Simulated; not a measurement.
# Li_i (void) in SiC (F-43m), charge +1

Wanted: the geometry of Li_i (void) at charge +1 in SiC (F-43m), and the states that it brings. We take a cell of 54 host atoms with 1 Li put in.

Calculated with an electronic-structure code; plane-wave PAW DFT, r2SCAN; relaxation and single points of a defect supercell at fixed charge in a uniform background.

## 1. Starting point

The cell holds 55 atoms: 27 Si, 27 C and 1 Li. Cell: a = 9.242 Å, b = 9.242 Å, c = 9.242 Å, α = 60.0°, β = 60.0°, γ = 60.0°. It derives from SiC (space group F-43m). Nearest the centre at fractional (0.250, 0.250, 0.917): Li55 at 0.00 Å, Si25 at 1.89 Å, Si7 at 1.89 Å, Si19 at 1.89 Å, Si29 at 1.89 Å, C20 at 2.18 Å, C8 at 2.18 Å, C2 at 2.18 Å. The cell carries charge +1.

The host's dielectric constants go in as inputs: 7.06 for the electrons alone, 10.43 with the ions, computed on the host (DFPT, PBEsol, on the r2SCAN cell), and a cell off the functional's own equilibrium shifts the ionic part.

The cell's shortest repeat is 9.2 Å.

## 2. Geometry, r2SCAN

Random displacements of about 0.05 Å break the site symmetry at the start, so that the relaxation can reach a distorted minimum if there is one. Forces are taken on a 2×2×2 shifted mesh. The cell holds 1 electron fewer than the neutral one, with a uniform background that keeps it neutral on the whole.

qp1.relax/input.yaml reads:

```yaml
crystal:
  lattice:
    - [0.0, 6.53488873, 6.53488873]
    - [6.53488873, 0.0, 6.53488873]
    - [6.53488873, 6.53488873, 0.0]
  atoms:
    - { symbol: Si, position: [0.0, 0.0, 0.0] }
    - { symbol: C, position: [0.08333333, 0.08333333, 0.08333333] }
    - { symbol: Si, position: [0.0, 0.0, 0.33333333] }
    - { symbol: C, position: [0.08333333, 0.08333333, 0.41666667] }
    - { symbol: Si, position: [0.0, 0.0, 0.66666667] }
    - { symbol: C, position: [0.08333333, 0.08333333, 0.75] }
    - { symbol: Si, position: [0.0, 0.33333333, 0.0] }
    - { symbol: C, position: [0.08333333, 0.41666667, 0.08333333] }
    - { symbol: Si, position: [0.0, 0.33333333, 0.33333333] }
    - { symbol: C, position: [0.08333333, 0.41666667, 0.41666667] }
    - { symbol: Si, position: [0.0, 0.33333333, 0.66666667] }
    - { symbol: C, position: [0.08333333, 0.41666667, 0.75] }
    - { symbol: Si, position: [0.0, 0.66666667, 0.0] }
    - { symbol: C, position: [0.08333333, 0.75, 0.08333333] }
    - { symbol: Si, position: [0.0, 0.66666667, 0.33333333] }
    - { symbol: C, position: [0.08333333, 0.75, 0.41666667] }
    - { symbol: Si, position: [0.0, 0.66666667, 0.66666667] }
    - { symbol: C, position: [0.08333333, 0.75, 0.75] }
    - { symbol: Si, position: [0.33333333, 0.0, 0.0] }
    - { symbol: C, position: [0.41666667, 0.08333333, 0.08333333] }
    - { symbol: Si, position: [0.33333333, 0.0, 0.33333333] }
    - { symbol: C, position: [0.41666667, 0.08333333, 0.41666667] }
    - { symbol: Si, position: [0.33333333, 0.0, 0.66666667] }
    - { symbol: C, position: [0.41666667, 0.08333333, 0.75] }
    - { symbol: Si, position: [0.33333333, 0.33333333, 0.0] }
    - { symbol: C, position: [0.41666667, 0.41666667, 0.08333333] }
    - { symbol: Si, position: [0.33333333, 0.33333333, 0.33333333] }
    - { symbol: C, position: [0.41666667, 0.41666667, 0.41666667] }
    - { symbol: Si, position: [0.33333333, 0.33333333, 0.66666667] }
    - { symbol: C, position: [0.41666667, 0.41666667, 0.75] }
    - { symbol: Si, position: [0.33333333, 0.66666667, 0.0] }
    - { symbol: C, position: [0.41666667, 0.75, 0.08333333] }
    - { symbol: Si, position: [0.33333333, 0.66666667, 0.33333333] }
    - { symbol: C, position: [0.41666667, 0.75, 0.41666667] }
    - { symbol: Si, position: [0.33333333, 0.66666667, 0.66666667] }
    - { symbol: C, position: [0.41666667, 0.75, 0.75] }
    - { symbol: Si, position: [0.66666667, 0.0, 0.0] }
    - { symbol: C, position: [0.75, 0.08333333, 0.08333333] }
    - { symbol: Si, position: [0.66666667, 0.0, 0.33333333] }
    - { symbol: C, position: [0.75, 0.08333333, 0.41666667] }
    - { symbol: Si, position: [0.66666667, 0.0, 0.66666667] }
    - { symbol: C, position: [0.75, 0.08333333, 0.75] }
    - { symbol: Si, position: [0.66666667, 0.33333333, 0.0] }
    - { symbol: C, position: [0.75, 0.41666667, 0.08333333] }
    - { symbol: Si, position: [0.66666667, 0.33333333, 0.33333333] }
    - { symbol: C, position: [0.75, 0.41666667, 0.41666667] }
    - { symbol: Si, position: [0.66666667, 0.33333333, 0.66666667] }
    - { symbol: C, position: [0.75, 0.41666667, 0.75] }
    - { symbol: Si, position: [0.66666667, 0.66666667, 0.0] }
    - { symbol: C, position: [0.75, 0.75, 0.08333333] }
    - { symbol: Si, position: [0.66666667, 0.66666667, 0.33333333] }
    - { symbol: C, position: [0.75, 0.75, 0.41666667] }
    - { symbol: Si, position: [0.66666667, 0.66666667, 0.66666667] }
    - { symbol: C, position: [0.75, 0.75, 0.75] }
    - { symbol: Li, position: [0.25, 0.25, 0.916667] }
  host:
    repeats: [3, 3, 3]
    atoms:
      - { symbol: Si, position: [0.0, 0.0, 0.0] }
      - { symbol: C, position: [0.25, 0.25, 0.25] }
total_charge: 1
basis:
  ecutwfc: 500
  xc_grid: 2
hamiltonian:
  xc: r2scan
  pseudopotentials: { kind: paw, paw: { folder: soft_1 } }
kpoints:
  mp_grid: { grid: [2, 2, 2], shift: [0.5, 0.5, 0.5] }
scf:
  occupations: { method: fixed }
  max_iter: 60
output:
  forces: true
  charged_corrections:
    epsilon: 7.06
    static_epsilon: 10.43
    defect_position: [0.25, 0.25, 0.916667]
relax:
  f_tol: 0.02
  max_steps: 80
  random_displacement: { amplitude: 0.05, seed: 3518 }
checkpoint:
  write: "../qp1.relax.run"
  compress: false
  write_wavefunctions: true
  write_every: 100000
```

Started as:

```sh
> dft run input.yaml --threads 4 --pin off --max-ram 7536MiB --backend cpu --events-out ev --progress --plain --runs-dir out
```

Numbers of over 12 decimals in the logs are rounded to 6 here.

Log:

```text
[... repeated set-up lines and file paths are left out, and long positions are rounded to six places ...]
Engine: dft, aarch64-unknown-linux-gnu
Pseudopotentials: kind: paw
Pseudopotential: Si, paw, valence charge 4, recommended cutoff 500 eV (meta_gga), soft_1/Si.paw
Pseudopotential: C, paw, valence charge 4, recommended cutoff 500 eV (meta_gga), soft_1/C.paw
Pseudopotential: Li, paw, valence charge 3, recommended cutoff 500 eV (meta_gga), soft_1/Li.paw
Functional definition: r2SCAN
  parameter k0 = 0.174
  parameter k1 = 0.065
  parameter a1 = 4.9479
  exchange = r2scan_x(k0 = k0, k1 = k1, a1 = a1)
  correlation = r2scan_c
Crystal: 55 atoms, lattice volume = 558.142 Å³
Basis set: ecut = 500 eV, 14163 PW (Γ), exchange–correlation on 144×144×144 points (8 copies of the dense FFT grid, shifted against one another)
Bands: 164, of which v1, the nominal top of the filled ones, is band 109 counted from 1 (108 counted from 0)
Symmetry: 1 space group operations
k-points: 4 of 8 (time reversal used)
Non-local potential: Si, projectors of the file, l = 0: 2, l = 1: 2, l = 2: 1
Non-local potential: C, projectors of the file, l = 0: 2, l = 1: 2, l = 2: 1
Non-local potential: Li, projectors of the file, l = 0: 3, l = 1: 2, l = 2: 1
PAW form: soft (Blöchl's): semilocal exchange-correlation on the pseudo side does not see the compensation charge
PAW frozen core: Si, regenerated for the run's functional (the file was generated under x = pbe(κ = 0.804, μ = 0.219515), c = pbe(β = 0.066725))
PAW frozen core: C, regenerated for the run's functional (the file was generated under x = pbe(κ = 0.804, μ = 0.219515), c = pbe(β = 0.066725))
PAW one-centre angular grid: Si, 302 points (default); XC on 160 Gauss nodes
PAW one-centre angular grid: C, 302 points (default); XC on 219 of its mesh's 2255 points in the sphere
PAW one-centre angular grid: Li, 302 points (default); XC on 295 of its mesh's 2161 points in the sphere
Initial density: superposition of atomic densities (chi_scale 0.1, normalization cell, long waves kept (reshape's long-wave potential 0.11 eV rms))
Initial wavefunctions: pseudopotential atomic-orbital guess
Functional: x = r2scan, c = r2scan; τ floored in thin density (d = 2e-4 eV/Å³)
SCF iter   1: F=—  HF=-24306.880846 eV  |F-HF|=—  |Δ(HF+E_count)|=         —  Δρ=1.34e-1  dr2=1.27e2  dr2_τ=1.39e1  ethr=3.10e-3  ⟨swp⟩=5.0  Hψ=2307  notcnv=0  defer=194
preconditioner: auto → Resta (q_TF=auto, 2.333 Å⁻¹)  ε∞=3.9  [insulator: Δε(μ)=3.656 eV  Ē_g=13.596 eV  n_scr=112 (ndim 8)  ℏωp=23.1 eV  f_vac=0.000  ε∞_Penn≈3.9]
SCF iter   2: F=—  HF=-24275.051671 eV  |F-HF|=—  |Δ(HF+E_count)|=    3.18e1  Δρ=5.02e-2  dr2=1.43e1  dr2_τ=1.38e0  ethr=3.10e-3  ⟨swp⟩=3.0  Hψ=1413  notcnv=0  defer=202
SCF iter   3: F=—  HF=-24275.381061 eV  |F-HF|=—  |Δ(HF+E_count)|=   3.29e-1  Δρ=1.87e-2  dr2=1.33e0  dr2_τ=4.82e-2  ethr=3.10e-3  ⟨swp⟩=3.0  Hψ=894  notcnv=0  defer=210
SCF iter   4: F=—  HF=-24275.628368 eV  |F-HF|=—  |Δ(HF+E_count)|=   2.47e-1  Δρ=2.00e-3  dr2=1.77e-2  dr2_τ=2.36e-3  ethr=6.09e-4  ⟨swp⟩=3.0  Hψ=905  notcnv=0  defer=210
SCF iter   5: F=—  HF=-24275.632572 eV  |F-HF|=—  |Δ(HF+E_count)|=   4.20e-3  Δρ=5.21e-4  dr2=1.25e-3  dr2_τ=1.09e-4  ethr=8.11e-6  ⟨swp⟩=3.0  Hψ=990  notcnv=0  defer=212
SCF iter   6: F=—  HF=-24275.632813 eV  |F-HF|=—  |Δ(HF+E_count)|=   2.41e-4  Δρ=1.56e-4  dr2=1.52e-4  dr2_τ=2.00e-5  ethr=5.74e-7  ⟨swp⟩=2.0  Hψ=903  notcnv=0  defer=212
SCF iter   7: F=-24275.632807 eV  HF=-24275.632806 eV  |F-HF|=5.38e-7  |Δ(HF+E_count)|=   6.43e-6  Δρ=3.00e-5  dr2=4.51e-6  dr2_τ=2.91e-7  ethr=4.59e-9  ⟨swp⟩=3.5  Hψ=2372  notcnv=0
SCF 1 converged in 7 iterations: F = -24275.632807 eV  dr2 = 4.51e-6
  greatest PAW one-centre occupation: 1.000 electrons in one spin orbital (limit 2), on the Li atom at site 54 (counted from 0), in its partial waves of l = 0
relax step   1: F+E_penalty+E_count = -24275.63280667 eV  Δ(F+E_penalty+E_count) = +0.000e0 eV  max|allowed force component| = 5.397e0 eV/Å  Δτ_max = 0.0000 Å  (7 SCF iters, dr2 threshold 1.00e-5 eV, accepted)
[... the SCF cycles and remarks between the steps are left out from here to the last step ...]
relax step   2: F+E_penalty+E_count = -24278.34592529 eV  Δ(F+E_penalty+E_count) = -2.713e0 eV  max|allowed force component| = 2.798e0 eV/Å  Δτ_max = 0.1063 Å  (5 SCF iters, dr2 threshold 1.00e-4 eV, accepted)
relax step   3: F+E_penalty+E_count = -24279.15295250 eV  Δ(F+E_penalty+E_count) = -8.070e-1 eV  max|allowed force component| = 6.340e-2 eV/Å  Δτ_max = 0.0923 Å  (5 SCF iters, dr2 threshold 1.00e-4 eV, accepted)
SCF iter   1: F=—  HF=-24279.153789 eV  |F-HF|=—  |Δ(HF+E_count)|=         —  Δρ=1.96e-4  dr2=3.35e-4  dr2_τ=2.37e-4  ethr=2.39e-6  ⟨swp⟩=5.8  Hψ=1308  notcnv=0  defer=212
SCF iter   2: F=—  HF=-24279.153744 eV  |F-HF|=—  |Δ(HF+E_count)|=   4.51e-5  Δρ=1.03e-4  dr2=7.43e-5  dr2_τ=4.65e-7  ethr=1.54e-7  ⟨swp⟩=2.8  Hψ=1110  notcnv=0  defer=212
SCF iter   3: F=—  HF=-24279.153510 eV  |F-HF|=—  |Δ(HF+E_count)|=   2.34e-4  Δρ=1.72e-5  dr2=1.26e-6  dr2_τ=1.19e-7  ethr=3.41e-8  ⟨swp⟩=2.0  Hψ=807  notcnv=0  defer=212
SCF iter   4: F=—  HF=-24279.153510 eV  |F-HF|=—  |Δ(HF+E_count)|=   3.25e-7  Δρ=5.27e-6  dr2=1.35e-7  dr2_τ=1.27e-8  ethr=4.59e-11  ⟨swp⟩=5.0  Hψ=2300  notcnv=0
SCF iter   5: F=-24279.153510 eV  HF=-24279.153510 eV  |F-HF|=1.20e-9  |Δ(HF+E_count)|=   4.36e-8  Δρ=1.07e-6  dr2=6.75e-9  dr2_τ=9.34e-10  ethr=4.59e-11  ⟨swp⟩=4.0  Hψ=1868  notcnv=0
SCF 4 converged in 5 iterations: F = -24279.153510 eV  dr2 = 6.75e-9
relax step   4: F+E_penalty+E_count = -24279.15351014 eV  Δ(F+E_penalty+E_count) = -5.576e-4 eV  max|allowed force component| = 6.353e-3 eV/Å  Δτ_max = 0.0036 Å  (5 SCF iters, accepted)
NSCF: frozen V_eff on 4 k-points
the band table was solved once a step of the walk had ended and its energy, with any forces and stress, was formed, with the checks that follow a solve (3848 applications of the Hamiltonian). They found nothing against the state; [...]
iter 1 solved again at ethr=3.11e-12 eV; its pass at ethr=3.10e-3 eV (dr2=6.77e-9 eV) is discarded
SCF iter   1: F=—  HF=-24279.153510 eV  |F-HF|=—  |Δ(HF+E_count)|=         —  Δρ=1.07e-6  dr2=6.76e-9  dr2_τ=9.34e-10  ethr=3.11e-12  ⟨swp⟩=2.0  Hψ=2219  notcnv=0
SCF iter   2: F=-24279.153510 eV  HF=-24279.153510 eV  |F-HF|=5.78e-10  |Δ(HF+E_count)|=  3.27e-10  Δρ=5.35e-7  dr2=1.43e-9  dr2_τ=6.48e-11  ethr=3.10e-12  ⟨swp⟩=3.0  Hψ=1430  notcnv=0
SCF 5 converged in 2 iterations: F = -24279.153510 eV  dr2 = 1.43e-9
NSCF: frozen V_eff on 4 k-points
the band table was solved once a step of the walk had ended and its energy, with any forces and stress, was formed, with the checks that follow a solve (2450 applications of the Hamiltonian). They found nothing against the state; [...]
SCF converged after 2 iterations
Free energy (F): -24279.153510 eV
Harris-Foulkes:  -24279.153510 eV  (|F-HF|=5.78e-10)
Internal energy: -24279.153510 eV  (E = F + TS)
E sigma→0 (E₀):  -24279.153510 eV
Fermi energy:    9.377550 eV
--- Per-component energies (eV) ---
  E_band       = 631.725269
  E_kinetic    = 3623.190209
  E_local      = -2660.575124  (includes V_loc(G=0)·N_el)
  E_nonlocal   = 1167.418912
  E_hartree    = 906.330944
  E_xc         = -2741.501362
  E_vxc        = -3184.379182  (∫ρ·V_xc dr)
  E_paw        = -16762.924643  (= ΣΔE_a)
  E_vpaw       = -274.525118  (= ΣTr[D̂ρ^β])
  E_aug_tail   = 0.000542  (compensation charges beyond the density's cutoff)
  E_vtau       = 147.933202  (kinetic-family band-sum trace: ∫τ·v_τ [+ j·A + Jᵃ·Aᵃ] dr)
  E_ewald      = -7808.360400
  E_core_change = -2.732589  (= ΣΔE_core)
  E_smearing   = -0.000000  (= −TS)
  E_closure    = -0.000000  (closes the sum)
  E_deformation_potential = 18.371419  (in the stress; not in F)
  Σ components = -24279.153510   (vs F -24279.153510, Δ=0.00e0)
--- Forces (eV/Å), atoms counted from 1 ---
  atom   1  Si    -0.00070905     0.00140318    -0.00253883
  atom   2  C      0.00091092    -0.00107655     0.00095758
  [... 4 atoms left out ...]
  atom   7  Si     0.00115510    -0.00451569    -0.00075140
  atom   8  C      0.00001856    -0.00078428    -0.00194730
  [... 10 atoms left out ...]
  atom  19  Si    -0.00115159     0.00604553    -0.00274360
  atom  20  C     -0.00118886    -0.00264425    -0.00023001
  [... 3 atoms left out ...]
  atom  24  C     -0.00040233    -0.00064156     0.00174218
  atom  25  Si     0.00227363     0.00353754     0.00093515
  [... 3 atoms left out ...]
  atom  29  Si    -0.00100385    -0.00622926     0.00099117
  atom  30  C     -0.00193619    -0.00198024     0.00192255
  [... 24 atoms left out ...]
  atom  55  Li     0.00075474    -0.00270400    -0.00125426
  max |Σ_I F_I| component: 6.76e-3 eV/Å
--- Charged-cell corrections in eV (Makov–Payne, q = +1.000 e, ε = 10.430) ---
  F (periodic)     = -24279.153510  (uncorrected; the corrections below are reported, never added to it)
  E_corr1          = +0.242156  (monopole, q²α_M/2εL)
  F Makov-Payne    = -24278.911354  (F + E_corr1; no measured alignment; for a localised charge, not one spread in a band: unchecked)
  no potential alignment in this run, which stands beside a crystal: run the host's input off dft write-host-input, and read the two finished runs by dft place-levels (neither reads a slab, a wire or a sheet, whose cell leaves a vacuum)
--- Band table (eV) ---
  k-point 0: bands = ["-37.9911", "-6.5816", "-5.4988", "-4.8316", [... 156 left out ...] "18.0243", "18.3689", "18.3690", "18.4935"]
  k-point 1: bands = ["-37.9911", "-6.2215", "-5.8472", "-5.4834", [... 156 left out ...] "18.0335", "18.1284", "18.1840", "18.2423"]
  [... further k-points left out ...]
--- Relaxed structure (4 steps of the walk, 4 accepted, 0 SCFs on fresh bases) ---
  F+E_penalty+E_count = -24279.15351014 eV   max|allowed force component| = 6.353e-3 eV/Å
  atoms:
    - { symbol: Si, position: [-0.000185, 0.000825, -0.001702] }
    - { symbol: C, position: [0.084333, 0.085305, 0.081122] }
    [... 4 atoms left out ...]
    - { symbol: Si, position: [-0.018348, 0.340099, 0.005031] }
    - { symbol: C, position: [0.084347, 0.416207, 0.081111] }
    [... 10 atoms left out ...]
    - { symbol: Si, position: [0.339118, -0.017373, 0.005022] }
    - { symbol: C, position: [0.415209, 0.085336, 0.081131] }
    [... 3 atoms left out ...]
    - { symbol: C, position: [0.415217, 0.085306, 0.750252] }
    - { symbol: Si, position: [0.339158, 0.340170, 0.005077] }
    [... 3 atoms left out ...]
    - { symbol: Si, position: [0.339137, 0.340094, 0.647573] }
    - { symbol: C, position: [0.415208, 0.416193, 0.750278] }
    [... 24 atoms left out ...]
    - { symbol: Li, position: [0.249815, 0.250748, 0.915712] }
```

Elapsed: 2 min, on 4 threads of Arm Neoverse V1, shared host; peak memory 2.8 GiB.

Step by step:

| step | energy less that of the first step (eV) | largest force component (eV/Å) |
| --- | --- | --- |
| 1 | 0.0000 | 5.3973 |
| 2 | -2.7131 | 2.7983 |
| 3 | -3.5201 | 0.0634 |
| 4 | -3.5207 | 0.0064 |

The atoms that moved most (Å, from the sites as typed, ahead of the random displacement, the mean shift of all atoms taken out):

| atom | dx | dy | dz | length |
| --- | --- | --- | --- | --- |
| Si25 | 0.079 | 0.079 | 0.079 | 0.137 |
| Si19 | -0.079 | 0.079 | -0.079 | 0.137 |
| Si7 | 0.079 | -0.079 | -0.079 | 0.137 |
| Si29 | -0.079 | -0.079 | 0.079 | 0.137 |
| C26 | 0.031 | 0.031 | 0.031 | 0.054 |
| C32 | -0.031 | 0.031 | -0.031 | 0.053 |
| C44 | 0.031 | -0.031 | -0.031 | 0.053 |
| C28 | -0.030 | -0.031 | 0.031 | 0.053 |

The largest force component ends at 0.0064 eV/Å, within the tolerance of 0.02 eV/Å. The energy fell by 3.52 eV, counted from the randomly displaced start.

Neighbours of Li55 at the end:

| atom | distance (Å) |
| --- | --- |
| Si19 | 2.023 |
| Si25 | 2.023 |
| Si29 | 2.023 |
| Si7 | 2.024 |
| C20 | 2.162 |
| C30 | 2.162 |
| C8 | 2.162 |
| C24 | 2.162 |
| C2 | 2.163 |
| C12 | 2.163 |

(Part 1 of 2 ends here.)

[Logs are printed without paths, hosts, clocks, repeated set-up lines and the standing remarks that a program may print on its own settings, such as how far it seeks lower states.]

[Hosts, paths, dates, database ids (printed as entryN), source tags and the programs' standing remarks are cut or masked in the printed files.]

[A defect's name tells the site on which it was built; relaxed atoms can leave that site.]

[For some hosts the program warned that the k-mesh of the response run may be too coarse for force constants and the static dielectric constant; such warnings are not shown here.]
